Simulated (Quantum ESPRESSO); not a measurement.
# Bands by layer and vacuum level of bilayer T-TaS2, part 3 of 5

Wanted: the bands by layer, the work function or ionisation potential, and valence spectra of bilayer T-TaS2. The plain 1×1 cell leaves out the charge-density wave that the real sheet forms. Spin–orbit coupling is left out of the bands unless a step names it.

Quantum ESPRESSO 7.5; DFT, PBEsol, plane waves, ultrasoft GBRV pseudopotentials, scalar-relativistic.

So far. Step 2 (The crystal that the slab is cut from): The run ends at a pressure of 0.78 GPa, with forces up to 0.26 eV/Å.

### 4. Self-consistent run

The self-consistent run comes first.

scf.in

```
&control
  calculation = 'scf'
  prefix = 'pes'
  outdir = './tmp'
  pseudo_dir = './pp'
  tprnfor = .true.
/
&system
  ibrav = 0
  nat = 6
  ntyp = 2
  ecutwfc = 40.0
  ecutrho = 200.0
  occupations = 'smearing'
  nbnd = 33
  smearing = 'fd'
  degauss = 0.00147
/
&electrons
  conv_thr = 3.6e-08
  mixing_beta = 0.3
  electron_maxstep = 120
  mixing_mode = 'local-TF'
/
ATOMIC_SPECIES
S 32.0600 s_pbesol_v1.4.uspp.F.UPF
Ta 180.9479 ta_pbesol_v1.uspp.F.UPF
CELL_PARAMETERS angstrom
 3.320000120 0.000000000 0.000000000
 -1.660000060 2.875203110 0.000000000
 0.000000000 0.000000000 24.144999710
ATOMIC_POSITIONS crystal
S 0.000000000 0.000000000 0.682390710
Ta 0.333333330 0.666666670 0.618708380
S 0.666666670 0.333333330 0.555501380
S 0.333333330 0.666666670 0.444498620
Ta 0.666666670 0.333333330 0.381291620
S 0.000000000 0.000000000 0.317609290
K_POINTS automatic
12 12 1 0 0 0
```

Started as:

```console
OMP_NUM_THREADS=1 mpirun -n 4 pw.x -nk 4 -in scf.in > scf.out
```

The program printed:

```text
[banner, memory and clock lines left out]
Program PWSCF v.7.5 starts

          URL

     Message from routine setup:
     using ibrav=0 with symmetry is DISCOURAGED, use correct ibrav instead

     G-vector sticks info

     bravais-lattice index     =            0
     lattice parameter (alat)  =       6.2739  a.u.
     unit-cell volume          =    1555.3582 (a.u.)^3
     number of atoms/cell      =            6
     number of atomic types    =            2
     number of electrons       =        50.00
     number of Kohn-Sham states=           33
     kinetic-energy cutoff     =      40.0000  Ry
     charge density cutoff     =     200.0000  Ry
     scf convergence threshold =      3.6E-08
     mixing beta               =       0.3000
     number of iterations used =            8  local-TF  mixing
     Exchange-correlation= SLA  PW   PSX  PSC
                           (   1   4  10   8   0   0   0)

     celldm(1)=   6.273891  celldm(2)=   0.000000  celldm(3)=   0.000000
     celldm(4)=   0.000000  celldm(5)=   0.000000  celldm(6)=   0.000000

     crystal axes: (cart. coord. in units of alat)
               a(1) = (   1.000000   0.000000   0.000000 )
               a(2) = (  -0.500000   0.866025   0.000000 )
               a(3) = (   0.000000   0.000000   7.272590 )

     reciprocal axes: (cart. coord. in units 2 pi/alat)
               b(1) = (  1.000000  0.577351 -0.000000 )
               b(2) = (  0.000000  1.154701  0.000000 )
               b(3) = (  0.000000 -0.000000  0.137503 )

     PseudoPot. # 1 for S  read from file:
     ./pp/s_pbesol_v1.4.uspp.F.UPF
     Pseudo is Ultrasoft + core correction, Zval =  6.0
     Generated by new atomic code, or converted to UPF format
     Using radial grid of  907 points,  6 beta functions with:
                l(1) =   0
                l(2) =   0
                l(3) =   1
                l(4) =   1
                l(5) =   2
                l(6) =   2
     Q(r) pseudized with  8 coefficients,  rinner =    1.300   1.300   1.300
                                                       1.300   1.300

     PseudoPot. # 2 for Ta read from file:
     ./pp/ta_pbesol_v1.uspp.F.UPF
     Pseudo is Ultrasoft + core correction, Zval = 13.0
     Generated by new atomic code, or converted to UPF format
     Using radial grid of  921 points,  7 beta functions with:
                l(1) =   0
                l(2) =   0
                l(3) =   1
                l(4) =   1
                l(5) =   2
                l(6) =   2
                l(7) =   3
     Q(r) pseudized with  6 coefficients,  rinner =    1.300   1.300   1.300
                                                       1.300   1.300   1.300
                                                       1.300

     atomic species   valence    mass     pseudopotential
     S                 6.00    32.06000     S ( 1.00)
     Ta               13.00   180.94790     Ta( 1.00)

     12 Sym. Ops., with inversion, found

   Cartesian axes

     site n.     atom                  positions (alat units)
         1        S      tau(   1) = (   0.0000000   0.0000000   4.9627479  )
         2        Ta     tau(   2) = (  -0.0000000   0.5773500   4.4996124  )
         3        S      tau(   3) = (   0.5000000   0.2886750   4.0399338  )
         4        S      tau(   4) = (  -0.0000000   0.5773500   3.2326562  )
         5        Ta     tau(   5) = (   0.5000000   0.2886750   2.7729776  )
         6        S      tau(   6) = (   0.0000000   0.0000000   2.3098421  )

     number of k points=    19  Fermi-Dirac smearing, width (Ry)=  0.0015
                       cart. coord. in units 2pi/alat
        k(    1) = (   0.0000000   0.0000000   0.0000000), wk =   0.0138889
        k(    2) = (   0.0000000   0.0962251   0.0000000), wk =   0.0833333
        k(    3) = (   0.0000000   0.1924502   0.0000000), wk =   0.0833333
        k(    4) = (   0.0000000   0.2886753   0.0000000), wk =   0.0833333
        k(    5) = (   0.0000000   0.3849004   0.0000000), wk =   0.0833333
        k(    6) = (   0.0000000   0.4811254   0.0000000), wk =   0.0833333
        k(    7) = (   0.0000000  -0.5773505   0.0000000), wk =   0.0416667
        k(    8) = (   0.0833333   0.1443376   0.0000000), wk =   0.0833333
        k(    9) = (   0.0833333   0.2405627   0.0000000), wk =   0.1666667
        k(   10) = (   0.0833333   0.3367878   0.0000000), wk =   0.1666667
        k(   11) = (   0.0833333   0.4330129   0.0000000), wk =   0.1666667
        k(   12) = (   0.0833333   0.5292380   0.0000000), wk =   0.1666667
        k(   13) = (   0.1666667   0.2886753   0.0000000), wk =   0.0833333
        k(   14) = (   0.1666667   0.3849004   0.0000000), wk =   0.1666667
        k(   15) = (   0.1666667   0.4811254   0.0000000), wk =   0.1666667
        k(   16) = (   0.1666667   0.5773505   0.0000000), wk =   0.0833333
        k(   17) = (   0.2500000   0.4330129   0.0000000), wk =   0.0833333
        k(   18) = (   0.2500000   0.5292380   0.0000000), wk =   0.1666667
        k(   19) = (   0.3333333   0.5773505   0.0000000), wk =   0.0277778

     Dense  grid:    74347 G-vectors     FFT dimensions: (  30,  30, 216)

     Smooth grid:    53295 G-vectors     FFT dimensions: (  25,  25, 192)

     Initial potential from superposition of free atoms

     starting charge      49.9978, renormalised to      50.0000

     negative rho (up, down):  1.853E-01 0.000E+00
     Starting wfcs are   42 randomized atomic wfcs

     per-process dynamical memory:    74.9 Mb

     Self-consistent Calculation

     iteration #  1     ecut=    40.00 Ry     beta= 0.30
     Davidson diagonalization with overlap
     ethr =  1.00E-02,  avg # of iterations =  3.3

     Threshold (ethr) on eigenvalues was too large:
     Diagonalizing with lowered threshold

     Davidson diagonalization with overlap
     ethr =  4.46E-04,  avg # of iterations =  3.2

     negative rho (up, down):  1.856E-01 0.000E+00

     total energy              =    -380.05404840 Ry
     estimated scf accuracy    <       0.24149510 Ry

     iteration #  2     ecut=    40.00 Ry     beta= 0.30
     Davidson diagonalization with overlap
     ethr =  4.83E-04,  avg # of iterations =  1.0

     negative rho (up, down):  1.885E-01 0.000E+00

     total energy              =    -380.00106087 Ry
     estimated scf accuracy    <       0.13260498 Ry

     iteration #  3     ecut=    40.00 Ry     beta= 0.30
     Davidson diagonalization with overlap
     ethr =  2.65E-04,  avg # of iterations =  3.3

     negative rho (up, down):  1.917E-01 0.000E+00

     total energy              =    -380.01942853 Ry
[...]
estimated scf accuracy    <       0.00520310 Ry

     iteration #  7     ecut=    40.00 Ry     beta= 0.30
     Davidson diagonalization with overlap
     ethr =  4.60E-06,  avg # of iterations =  2.3

     negative rho (up, down):  1.934E-01 0.000E+00

     total energy              =    -380.01875879 Ry
     estimated scf accuracy    <       0.00109141 Ry

     iteration #  8     ecut=    40.00 Ry     beta= 0.30
     Davidson diagonalization with overlap
     ethr =  2.18E-06,  avg # of iterations =  2.8

     negative rho (up, down):  1.941E-01 0.000E+00

     total energy              =    -380.01857330 Ry
     estimated scf accuracy    <       0.00077947 Ry

     iteration #  9     ecut=    40.00 Ry     beta= 0.30
     Davidson diagonalization with overlap
     ethr =  1.56E-06,  avg # of iterations =  2.0

     negative rho (up, down):  1.950E-01 0.000E+00

     total energy              =    -380.01867604 Ry
     estimated scf accuracy    <       0.00011234 Ry

     iteration # 10     ecut=    40.00 Ry     beta= 0.30
     Davidson diagonalization with overlap
     ethr =  2.25E-07,  avg # of iterations =  3.3

     negative rho (up, down):  1.946E-01 0.000E+00

     total energy              =    -380.01873416 Ry
     estimated scf accuracy    <       0.00009805 Ry

     iteration # 11     ecut=    40.00 Ry     beta= 0.30
     Davidson diagonalization with overlap
     ethr =  1.96E-07,  avg # of iterations =  2.0

     negative rho (up, down):  1.947E-01 0.000E+00

     total energy              =    -380.01875796 Ry
     estimated scf accuracy    <       0.00001534 Ry

     iteration # 12     ecut=    40.00 Ry     beta= 0.30
     Davidson diagonalization with overlap
     ethr =  3.07E-08,  avg # of iterations =  1.4

     negative rho (up, down):  1.947E-01 0.000E+00

     total energy              =    -380.01876255 Ry
     estimated scf accuracy    <       0.00000526 Ry

     iteration # 13     ecut=    40.00 Ry     beta= 0.30
     Davidson diagonalization with overlap
     ethr =  1.05E-08,  avg # of iterations =  2.3

     negative rho (up, down):  1.947E-01 0.000E+00

     total energy              =    -380.01876134 Ry
     estimated scf accuracy    <       0.00000529 Ry

     iteration # 14     ecut=    40.00 Ry     beta= 0.30
     Davidson diagonalization with overlap
     ethr =  1.05E-08,  avg # of iterations =  2.0

     negative rho (up, down):  1.948E-01 0.000E+00

     total energy              =    -380.01876240 Ry
     estimated scf accuracy    <       0.00000088 Ry

     iteration # 15     ecut=    40.00 Ry     beta= 0.30
     Davidson diagonalization with overlap
     ethr =  1.76E-09,  avg # of iterations =  2.0

     negative rho (up, down):  1.948E-01 0.000E+00

     total energy              =    -380.01876262 Ry
     estimated scf accuracy    <       0.00000021 Ry

     iteration # 16     ecut=    40.00 Ry     beta= 0.30
     Davidson diagonalization with overlap
     ethr =  4.23E-10,  avg # of iterations =  1.9

     negative rho (up, down):  1.948E-01 0.000E+00

     End of self-consistent calculation

          k = 0.0000 0.0000 0.0000 (  6679 PWs)   bands (ev):

   -66.1000 -66.1000 -32.5634 -32.5631 -32.5080 -32.5080 -32.5078 -32.5078
   -12.3719 -12.1140 -10.8654 -10.4906  -4.2352  -3.3539  -1.2094  -1.2094
    -1.1722  -1.1722  -0.6127   0.7194   1.9267   1.9267   2.0578   2.0578
     2.7714   2.7714   2.7959   2.7959   2.8598   3.4215   6.6817   6.6820
     6.7894

          k = 0.0000 0.0962 0.0000 (  6659 PWs)   bands (ev):

   -66.0991 -66.0991 -32.5590 -32.5589 -32.5299 -32.5297 -32.5129 -32.5128
   -12.2638 -12.0046 -10.8412 -10.4822  -4.1098  -3.2362  -1.6754  -1.4567
    -1.1587  -1.1139  -0.1511   0.8582   1.0721   1.2096   1.4855   1.6108
     2.7393   2.8700   3.2154   3.2528   3.2931   3.7484   6.3295   6.4782
     6.6108

          k = 0.0000 0.1925 0.0000 (  6665 PWs)   bands (ev):

   -66.0964 -66.0964 -32.5900 -32.5897 -32.5474 -32.5473 -32.5266 -32.5265
   -11.9571 -11.6950 -10.7716 -10.4584  -3.7659  -2.9343  -2.2474  -1.8780
    -1.0540  -0.9880  -0.3515  -0.1858   0.3477   0.9343   0.9910   1.0640
     2.4234   2.6218   3.7037   3.8242   3.9327   4.2311   5.9772   6.2956
     6.5738

          k = 0.0000 0.2887 0.0000 (  6637 PWs)   bands (ev):

   -66.0927 -66.0927 -32.6702 -32.6701 -32.5452 -32.5451 -32.5317 -32.5315
   -11.5105 -11.2490 -10.6582 -10.4148  -3.3794  -2.7517  -2.5378  -2.0456
    -1.5569  -1.4879  -1.0238  -0.9294   0.4241   0.6190   0.6405   0.7633
     1.9328   2.2449   4.1313   4.3012   4.4279   4.6366   6.1713   6.6992
     6.7491

          k = 0.0000 0.3849 0.0000 (  6655 PWs)   bands (ev):

[...]
7.2685

          k = 0.0000 0.4811 0.0000 (  6655 PWs)   bands (ev):

[...]
7.4745

          k = 0.0000-0.5774 0.0000 (  6656 PWs)   bands (ev):

[...]
7.2705

          k = 0.0833 0.1443 0.0000 (  6683 PWs)   bands (ev):

[...]
6.4498

          k = 0.0833 0.2406 0.0000 (  6671 PWs)   bands (ev):

[...]
6.6493

          k = 0.0833 0.3368 0.0000 (  6643 PWs)   bands (ev):

[...]
7.0868

          k = 0.0833 0.4330 0.0000 (  6652 PWs)   bands (ev):

[...]
7.6679

          k = 0.0833 0.5292 0.0000 (  6640 PWs)   bands (ev):

[...]
7.3219

          k = 0.1667 0.2887 0.0000 (  6634 PWs)   bands (ev):

[...]
7.0349

          k = 0.1667 0.3849 0.0000 (  6640 PWs)   bands (ev):

[...]
7.6838

          k = 0.1667 0.4811 0.0000 (  6635 PWs)   bands (ev):

[...]
7.7881

          k = 0.1667 0.5774 0.0000 (  6636 PWs)   bands (ev):

[...]
7.7107

          k = 0.2500 0.4330 0.0000 (  6638 PWs)   bands (ev):

[...]
7.8809

          k = 0.2500 0.5292 0.0000 (  6596 PWs)   bands (ev):

   -66.0840 -66.0840 -32.7698 -32.7697 -32.6777 -32.6776 -32.4942 -32.4942
   -10.3680 -10.2788 -10.0816 -10.0456  -3.5258  -3.3674  -2.8024  -2.6050
    -2.1737  -2.0746  -1.6212  -1.2564  -1.0982  -0.8413  -0.6069  -0.1855
     3.2747   3.5928   4.1801   4.4424   5.0309   5.1566   6.1292   6.7978
     7.5985

          k = 0.3333 0.5774 0.0000 (  6564 PWs)   bands (ev):

   -66.0835 -66.0835 -32.7306 -32.7306 -32.7298 -32.7297 -32.4922 -32.4922
   -10.2062 -10.2062 -10.0860 -10.0860  -3.0218  -2.9991  -2.9991  -2.6976
    -2.6976  -2.5952  -1.4347  -1.4347  -0.9781  -0.9654  -0.4665  -0.4665
     3.9960   4.1125   4.1125   4.3320   4.3320   4.5136   6.5918   7.1208
     7.1208

     the Fermi energy is     2.6124 ev

!    total energy              =    -380.01876265 Ry
     estimated scf accuracy    <       0.00000001 Ry
     smearing contrib. (-TS)   =      -0.00027543 Ry
     internal energy E=F+TS    =    -380.01848722 Ry

     The total energy is F=E-TS. E is the sum of the following terms:
     one-electron contribution =   -2255.98147316 Ry
     hartree contribution      =    1132.81120659 Ry
     xc contribution           =    -117.60225109 Ry
     ewald contribution        =     860.75403044 Ry

     convergence has been achieved in  16 iterations

     negative rho (up, down):  1.948E-01 0.000E+00

     Forces acting on atoms (cartesian axes, Ry/au):

     atom    1 type  1   force =     0.00000000    0.00000000    0.00185477
     atom    2 type  2   force =     0.00000000   -0.00000000    0.00571994
     atom    3 type  1   force =     0.00000000   -0.00000000    0.00185874
     atom    4 type  1   force =     0.00000000    0.00000000   -0.00185874
     atom    5 type  2   force =     0.00000000    0.00000000   -0.00571994
     atom    6 type  1   force =     0.00000000   -0.00000000   -0.00185477

     Total force =     0.008901     Total SCF correction =     0.000362

     XML data file, charge density, pseudopotentials, collected wavefunctions

                                        0.00s GPU  (     318 calls)
```

The job ended after 26 s (4 MPI ranks of Intel Xeon 6975P-C (Granite Rapids), shared host).

This step gave:

```yaml
free_energy: -5170.4187 eV
fermi_energy: 2.612 eV
```

### 5. Planar potential and vacuum level

pp.x writes the bare plus Hartree potential and average.x takes its planar mean, whose flat part in the vacuum is the vacuum level.

pp.in

```
&inputpp
  prefix = 'pes'
  outdir = './tmp'
  filplot = 'v.dat'
  plot_num = 11
/
```

average.in

```
1
v.dat
1.0
400
3
3.779
```

Started as:

```console
OMP_NUM_THREADS=1 pp.x -in pp.in > pp.out
OMP_NUM_THREADS=1 average.x < average.in > average.out
```

The program printed:

```text
[banner, memory and clock lines left out]
Program POST-PROC v.7.5 starts

          URL

     ./tmp/pes.save/

     IMPORTANT: XC functional enforced from input :
     Exchange-correlation= PBESOL
                           (   1   4  10   8   0   0   0)
     Any further DFT definition will be discarded
     Please, verify this is what you really want

     G-vector sticks info

     negative rho (up, down):  1.948E-01 0.000E+00

     Calling punch_plot, plot_num =  11
     Writing data to file  v.dat
     Message from routine chdens:
     namelist plot not found or invalid, exiting
```

Elapsed: 3.1 s, on 1 MPI rank.

Numbers from this step:

```
work function, upper face : 5.149 eV
work function, lower face : 5.149 eV
```

From the Fermi level. Planar mean, electrostatic potential against z:

```csv
z (Å),"planar mean, electrostatic potential (eV)"
0.0,5.15
0.5,5.15
1.0,5.15
1.5,5.15
2.0,5.15
2.5,5.15
3.0,5.15
3.5,5.15
4.0,5.15
4.5,5.15
5.0,5.14
5.5,5.10
6.0,4.92
6.5,4.02
7.0,-0.380
7.5,-11.1
8.0,-10.2
8.5,-6.45
9.0,-7.31
9.5,-7.29
10.0,-6.58
10.5,-11.6
11.0,-9.48
11.5,0.910
12.0,3.78
12.5,2.36
13.0,-6.21
13.5,-12.7
14.0,-7.18
14.5,-7.13
15.0,-7.33
15.5,-6.79
16.0,-8.16
16.5,-12.5
17.0,-3.40
17.5,3.35
18.0,4.79
18.5,5.08
19.0,5.13
19.5,5.15
20.0,5.15
20.5,5.15
21.0,5.15
21.5,5.15
22.0,5.15
22.5,5.15
23.0,5.15
23.5,5.15
24.0,5.15
```

(Continued in part 4 of 5.)

[Logs are printed without paths, hosts, clocks, repeated set-up lines and the standing remarks that a program may print on its own settings, such as how far it seeks lower states.]

[Hosts, paths, dates, database ids (printed as entryN), source tags and the programs' standing remarks are cut or masked in the printed files.]

[Maps of the electrostatic potential energy from the unnamed code leave out the sawtooth potential of an applied field or a dipole correction, so their vacuum need not be flat; work functions include it.]
